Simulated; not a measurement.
# The substitutional impurity S_F in LiF (Fm-3m) at charge −1, part 2 of 2

One charge state (−1) of a substitutional impurity in LiF (Fm-3m), run in a cell of 54 host atoms with 1 F taken out and 1 S put in.

Plane-wave PAW DFT, PBEsol; relaxation and single points of a defect supercell at fixed charge in a uniform background.

So far: Set-up; Relaxation, PBEsol.

## (3) Single point on the relaxed structure

Level of this step: plane-wave PAW DFT, PBEsol; single point of a charged defect supercell on the structure relaxed with PBEsol; PAW set soft_1.

The relaxed structure is kept and the sampling changed to a 2×2×2 shifted mesh. This run also reports how far each state near the gap is spread.

The sampling is now a 2×2×2 shifted mesh.

qm1.point/input.yaml

```yaml
crystal:
  checkpoint: "../qm1.relax.run"
  host: checkpoint
total_charge: -1
basis:
  ecutwfc: 420
  xc_grid: 2
hamiltonian:
  xc: pbesol
  pseudopotentials: { kind: paw, paw: { folder: soft_1 }, xc_functional: pbe }
kpoints:
  mp_grid: { grid: [2, 2, 2], shift: [0.5, 0.5, 0.5] }
scf:
  occupations: { method: fermi_dirac, width: 0.01 }
  max_iter: 80
output:
  forces: true
  eigenvalues: true
  charged_corrections:
    epsilon: 2.09
    static_epsilon: 9.46
    defect_position: [0.5, 0.5, 0.5]
  eigenstates: { localisation: true }
  populations: true
  band_densities: [{ bands: [v1, v1] }, { bands: [c1, c1] }]
  write_density: true
  write_potential: true
  volumetric_format: npy
checkpoint:
  read: "../qm1.relax.run"
  write: "../qm1.point.run"
  compress: false
  write_wavefunctions: false
  write_every: 100000
```

The run is started by

```bash
dft run input.yaml --threads 4 --pin off --max-ram 7536MiB --backend cpu --events-out ev --progress --plain --runs-dir out
```

Numbers of over 12 decimals in the logs are rounded to 6 here.

Output:

```text
[...]
crystal.checkpoint: the structure is that of <dir>, a `relax` run, at its step 4: its result, under pbesol at a charge of -1 e; 54 atoms read, 0 with a starting moment; crystal.structure_sha256 for this input is
[...]
Crystal: 54 atoms, lattice volume = 434.138 Å³
Basis set: ecut = 420 eV, 8441 PW (Γ), exchange–correlation on 120×120×120 points (8 copies of the dense FFT grid, shifted against one another)
Bands: 189, of which v1, the nominal top of the filled ones, is band 135 counted from 1 (134 counted from 0)
Symmetry: 1 space group operations
[...]
k-points: 4 of 8 (time reversal used)
[...]
Stability of the state it starts from, as read at its close in the unpolarized treatment: not read negative (Ritz values of 1 − χ₀K, real part plus size of imaginary part, from 0.97 to 1.1, by its mixing steps under no symmetry)
[...]
iter 1 solved again at ethr=1.36e-6 eV; its pass at ethr=3.10e-3 eV (dr2=3.68e-3 eV) is discarded
[...]
SCF iter   6: F=-27251.956634 eV  HF=-27251.956634 eV  |F-HF|=7.37e-9  |Δ(HF+E_count)|=   9.63e-8  Δρ=3.88e-6  dr2=3.58e-8  ethr=3.70e-11  ⟨swp⟩=15.8  Hψ=5869  notcnv=0
SCF 1 converged in 6 iterations: F = -27251.956634 eV  dr2 = 3.58e-8
[...]
SCF converged after 6 iterations
Free energy (F): -27251.956634 eV
[...]
Internal energy: -27251.956634 eV  (E = F + TS)
E sigma→0 (E₀):  -27251.956634 eV
Fermi energy:    7.852116 eV
[...]
--- Forces (eV/Å), atoms counted from 1 ---
  atom   1  Li     0.00094728    -0.00009958     0.00011043
  atom   2  F      0.00047607     0.00038593     0.00025330
  [... 21 atoms left out ...]
  atom  24  F      0.00069051    -0.00678413     0.00920952
  [... 3 atoms left out ...]
  atom  28  S      0.00058152     0.00039987     0.00028786
  atom  29  Li     0.00136384    -0.00217757    -0.01051477
  [... 3 atoms left out ...]
  atom  33  Li    -0.00267111    -0.01076371    -0.00378481
  [... 1 atom left out ...]
  atom  35  Li     0.01107221     0.00023394     0.00129618
  [... 4 atoms left out ...]
  atom  40  F      0.00651313    -0.00892573    -0.00041149
  [... 4 atoms left out ...]
  atom  45  Li    -0.01028854    -0.00006684    -0.00094661
  atom  46  F     -0.00093718    -0.00839256    -0.00867024
  atom  47  Li     0.00135428     0.01006612    -0.00058191
  [... 3 atoms left out ...]
  atom  51  Li    -0.00092559     0.00146099     0.01094926
  [... 3 atoms left out ...]
  max |Σ_I F_I| component: 5.55e-6 eV/Å
--- Charged-cell corrections in eV (Makov–Payne, q = -1.000 e, ε = 2.090 of the electrons, 9.460 with the ions) ---
[...]
E_corr1          = +1.314032  (monopole, q²α_M/2εL)
  F Makov-Payne    = n/a  (the rows are of the electrons' constant alone; dft place-levels tells what screens the charge)
[...]
--- Band table (eV) ---
[...]
[... further k-points left out ...]
--- Löwdin populations: 54 sites ---
  site symbol       q [e]
     0     Li      2.2229
     1      F      7.7221
  [... 21 atoms left out ...]
    23      F      7.7255
  [... 3 atoms left out ...]
    27      S      7.2287
    28     Li      2.2628
  [... 3 atoms left out ...]
    32     Li      2.2628
  [... 1 atom left out ...]
    34     Li      2.2628
  [... 4 atoms left out ...]
    39      F      7.7255
  [... 4 atoms left out ...]
    44     Li      2.2628
    45      F      7.7255
    46     Li      2.2628
  [... 3 atoms left out ...]
    50     Li      2.2628
  [... 3 atoms left out ...]
  spilling = 0.006245 (of n_electrons = 270.000000)
--- Band densities, each state counted as filled ---
  window                                       electrons  max residual (eV)  cut levels
  bands: [v1, v1]                               2.000000             2.7e-9           0
  bands: [c1, c1]                               2.000000             4.2e-5           0
```

Run time: 28 s. Hardware: 4 threads of Arm Neoverse V1, shared host; peak memory 1.7 GiB; 1.7 min of CPU time.

Reading the cycles: dr2 is the Hartree energy of the density residual (eV), the measure of convergence; HF is the Harris–Foulkes estimate of the energy, which meets the free energy F at convergence.

Under PBEsol at a 2×2×2 shifted mesh the largest force component on this structure is 0.01 eV/Å.

From eigenstates.tsv, first k-point; energies on the run's zero. The participation number counts the atoms that a state is spread over, of 54; bands count from 0.

| spin | band | energy (eV) | occupation | participation | largest share on | share |
| --- | --- | --- | --- | --- | --- | --- |
| both | 129 | 1.133 | 2.00 | 11.9 | F12 | 0.12 |
| both | 130 | 1.141 | 2.00 | 10.3 | F22 | 0.18 |
| both | 131 | 1.142 | 2.00 | 10.2 | F10 | 0.15 |
| both | 132 | 5.057 | 2.00 | 2.7 | S28 | 0.59 |
| both | 133 | 5.134 | 2.00 | 2.7 | S28 | 0.59 |
| both | 134 | 5.135 | 2.00 | 2.7 | S28 | 0.59 |
| both | 135 | 10.563 | 0.00 | 49.8 | Li1 | 0.03 |
| both | 136 | 11.579 | 0.00 | 52.8 | F6 | 0.02 |
| both | 137 | 11.655 | 0.00 | 46.5 | S28 | 0.04 |
| both | 138 | 11.880 | 0.00 | 38.4 | S28 | 0.05 |
| both | 139 | 11.880 | 0.00 | 38.4 | S28 | 0.05 |

Under PBEsol at the first k-point of a 2×2×2 shifted mesh, the highest filled state is spread over 3 of 54 atoms, and the lowest empty one, 5.43 eV above it, is spread over 50 of 54 atoms.

Löwdin populations of the atoms near the centre, and their excess over far atoms of the same element, which can also hold differences between inequivalent host sites (the log counts sites from 0):

| atom | distance from the centre (Å) | electrons | excess |
| --- | --- | --- | --- |
| S28 | 0.01 | 7.229 | - |
| Li47 | 2.14 | 2.263 | 0.039 |
| Li45 | 2.14 | 2.263 | 0.039 |
| Li29 | 2.15 | 2.263 | 0.039 |
| Li51 | 2.15 | 2.263 | 0.039 |
| Li35 | 2.15 | 2.263 | 0.039 |
| Li33 | 2.15 | 2.263 | 0.039 |
| F40 | 2.95 | 7.726 | 0.004 |

Smooth density of the highest filled band in the ac plane at fractional y = 0.500, through the centre, with atoms of F and S within 0.45 Å of it.

Values in Å⁻³, 13 rows by 16 columns, each cell a mean:
```
0.00 0.01 0.01 0.00 0.00 0.00 0.00 0.00 0.00 0.00 0.00 0.00 0.00 0.00 0.00 0.00
0.00 0.03 0.05 0.02 0.00 0.00 0.00 0.01 0.01 0.00 0.00 0.00 0.00 0.00 0.00 0.00
0.00 0.00 0.04 0.07 0.00 0.00 0.00 0.01 0.02 0.00 0.00 0.00 0.00 0.00 0.00 0.00
0.00 0.00 0.00 0.00 0.01 0.03 0.03 0.01 0.00 0.00 0.00 0.00 0.00 0.00 0.00 0.00
0.00 0.00 0.00 0.00 0.02 0.09 0.17 0.12 0.03 0.00 0.00 0.00 0.00 0.00 0.00 0.00
0.00 0.00 0.01 0.00 0.02 0.09 0.29 0.30 0.07 0.02 0.01 0.00 0.00 0.00 0.00 0.00
0.00 0.01 0.02 0.02 0.00 0.02 0.09 0.08 0.09 0.20 0.07 0.01 0.01 0.03 0.01 0.00
0.00 0.00 0.00 0.00 0.00 0.00 0.01 0.03 0.18 0.34 0.16 0.04 0.01 0.00 0.00 0.00
0.00 0.00 0.00 0.00 0.00 0.00 0.00 0.01 0.04 0.10 0.09 0.03 0.01 0.00 0.00 0.00
0.00 0.00 0.00 0.00 0.00 0.00 0.00 0.00 0.00 0.01 0.02 0.01 0.01 0.01 0.00 0.00
0.00 0.00 0.00 0.00 0.00 0.00 0.00 0.01 0.02 0.00 0.00 0.00 0.03 0.09 0.01 0.00
0.00 0.00 0.00 0.00 0.00 0.00 0.00 0.01 0.01 0.00 0.00 0.00 0.00 0.02 0.05 0.01
0.00 0.00 0.00 0.00 0.00 0.00 0.00 0.00 0.00 0.00 0.00 0.00 0.00 0.00 0.00 0.00
```
Columns run along a (8.5 Å), rows up along c (8.5 Å). Atoms in or near the plane, at fractional coordinates: F at (0.17, 0.17), F at (0.15, 0.50), F at (0.15, 0.85), F at (0.50, 0.15), S at (0.50, 0.50), F at (0.50, 0.85), F at (0.85, 0.15), F at (0.85, 0.50), F at (0.83, 0.83).

Smooth density of the lowest empty band in the ac plane at fractional y = 0.500, through the centre, with atoms of F and S within 0.45 Å of it.

Values in units of 1e-2 Å⁻³, 13 rows by 16 columns, each cell a mean:
```
0.1 0.1 0.2 0.4 0.6 0.4 0.1 0.1 0.1 0.2 0.3 0.2 0.2 0.2 0.3 0.3
0.2 0.6 2.2 0.4 0.3 0.4 0.1 1.3 1.6 0.2 0.3 0.2 0.9 2.5 0.4 0.3
0.5 0.3 0.8 0.5 0.1 0.2 0.1 0.3 1.0 0.2 0.3 0.4 0.3 2.4 1.1 0.2
0.5 0.5 0.3 0.1 0.0 0.1 0.1 0.0 0.0 0.1 0.3 0.5 0.5 0.2 0.1 0.2
0.3 0.3 0.3 0.2 0.1 0.0 0.1 0.1 0.0 0.1 0.2 0.3 0.3 0.3 0.3 0.3
0.1 0.3 0.7 0.1 0.1 0.0 0.2 0.3 0.2 0.0 0.1 0.1 0.2 0.7 0.2 0.2
0.1 0.4 2.2 0.7 0.0 0.0 0.1 0.2 0.2 0.2 0.0 0.0 0.1 1.9 1.3 0.1
0.2 0.2 0.2 0.2 0.1 0.1 0.0 0.1 0.2 0.2 0.0 0.0 0.1 0.2 0.2 0.1
0.3 0.3 0.3 0.4 0.4 0.3 0.1 0.0 0.0 0.0 0.0 0.0 0.1 0.3 0.4 0.4
0.3 0.1 0.3 0.3 0.5 0.4 0.1 0.1 0.0 0.1 0.1 0.0 0.0 0.1 0.4 0.6
0.4 0.4 3.4 1.6 0.2 0.4 0.1 1.2 1.2 0.1 0.3 0.2 0.2 1.7 0.7 0.3
0.3 0.3 0.7 1.1 0.1 0.3 0.2 0.4 1.3 0.2 0.3 0.5 0.2 1.0 1.1 0.1
0.2 0.3 0.3 0.3 0.3 0.3 0.2 0.1 0.1 0.1 0.3 0.5 0.5 0.3 0.1 0.1
```
Columns run along a (8.5 Å), rows up along c (8.5 Å). Atoms in or near the plane, at fractional coordinates: F at (0.17, 0.17), F at (0.15, 0.50), F at (0.15, 0.85), F at (0.50, 0.15), S at (0.50, 0.50), F at (0.50, 0.85), F at (0.85, 0.15), F at (0.85, 0.50), F at (0.83, 0.83).

Valence density in the ac plane at fractional y = 0.500, through the centre, with atoms of F and S within 0.45 Å of it. It is the smooth field of the valence electrons, not physical close to the nuclei.

Ten even steps from '0' (0 e/Å³) to '9' (12 e/Å³), each cell a mean:
```
000000000000000000000000
001100000012100000010000
003740000026510000253100
003882000017940000179300
000352000002541000037410
000011000000010000001200
000000000000000000000000
000000000000000000000000
000000000000000000000000
001000000000000000010000
003520000000000000144100
003981000000000000059510
001573000000000000027620
000121000000000000001210
000000000000000000000000
000000000000000000000000
000000000000000000000000
000100000000000000000000
002430000013200000122000
002793000027820000168400
000374100015950000038710
000022000001330000003310
000000000000000000000000
000000000000000000000000
```
Columns run along a (8.5 Å), rows up along c (8.5 Å). Atoms in or near the plane, at fractional coordinates: F at (0.17, 0.17), F at (0.15, 0.50), F at (0.15, 0.85), F at (0.50, 0.15), S at (0.50, 0.50), F at (0.50, 0.85), F at (0.85, 0.15), F at (0.85, 0.50), F at (0.83, 0.83).

From the caveats of place-levels on the PBEsol run of this state at a 2×2×2 shifted mesh, each cut to its opening words:

- charge −1: its alignment with the host at atomic sites is doubtful: the cell is too small to show whether the defect's potential has decayed: take a larger one

## (4) Summary of results

```
charge                                                                 : −1
total moment                                                           : none, the run has no spin polarisation
energy gained in the first finished relaxation of this state as set up : 1.53 eV, from the randomly displaced start
largest displacement from the ideal sites                              : 0.14 Å
neighbours of S28                                                      : Li 2.15, Li 2.15, Li 2.15, Li 2.15, Li 2.15, Li 2.15 Å
correction by place-levels, image charge and alignment (PBEsol)        : 0.03 eV
move of S28 off its site                                               : 0.00 Å
highest filled state at the first k-point                              : spread over 3 of 54 atoms
lowest empty state at the first k-point                                : 5.43 eV above it, spread over 50 of 54 atoms
```

**Reading.** At charge −1 the cell relaxes by 1.53 eV from its start (a figure that depends in part on that start) in its first finished relaxation; after the last one (PBEsol) atoms stand up to 0.14 Å from the ideal sites; at the first k-point the highest filled state is spread over 3 of 54 atoms and the lowest empty one lies 5.43 eV above it. place-levels (PBEsol) holds charge −1 at 0 μB, and puts (0/−1) at 3.74 eV above the valence top, with a gap of 9.06 eV. The energy fell by 1.533 eV from the randomly displaced start; against the sites as typed, Li29 ends farthest off, by 0.14 Å, once the mean shift is taken out. Against a neutral run at the same places, place-levels reads the difference in charge as narrow (0.90 Å where it is widest against the cell, wide from 1.20 Å); the carrier so read can be that of either run. Keep in mind: the images are only 8.5 Å apart; PBEsol makes the gap too small and tends to spread out bound carriers.

[Logs are printed without paths, hosts, clocks, repeated set-up lines and the standing remarks that a program may print on its own settings, such as how far it seeks lower states.]

[Hosts, paths, dates, database ids (printed as entryN), source tags and the programs' standing remarks are cut or masked in the printed files.]

[A defect's name tells the site on which it was built; relaxed atoms can leave that site.]

[For some hosts the program warned that the k-mesh of the response run may be too coarse for force constants and the static dielectric constant; such warnings are not shown here.]
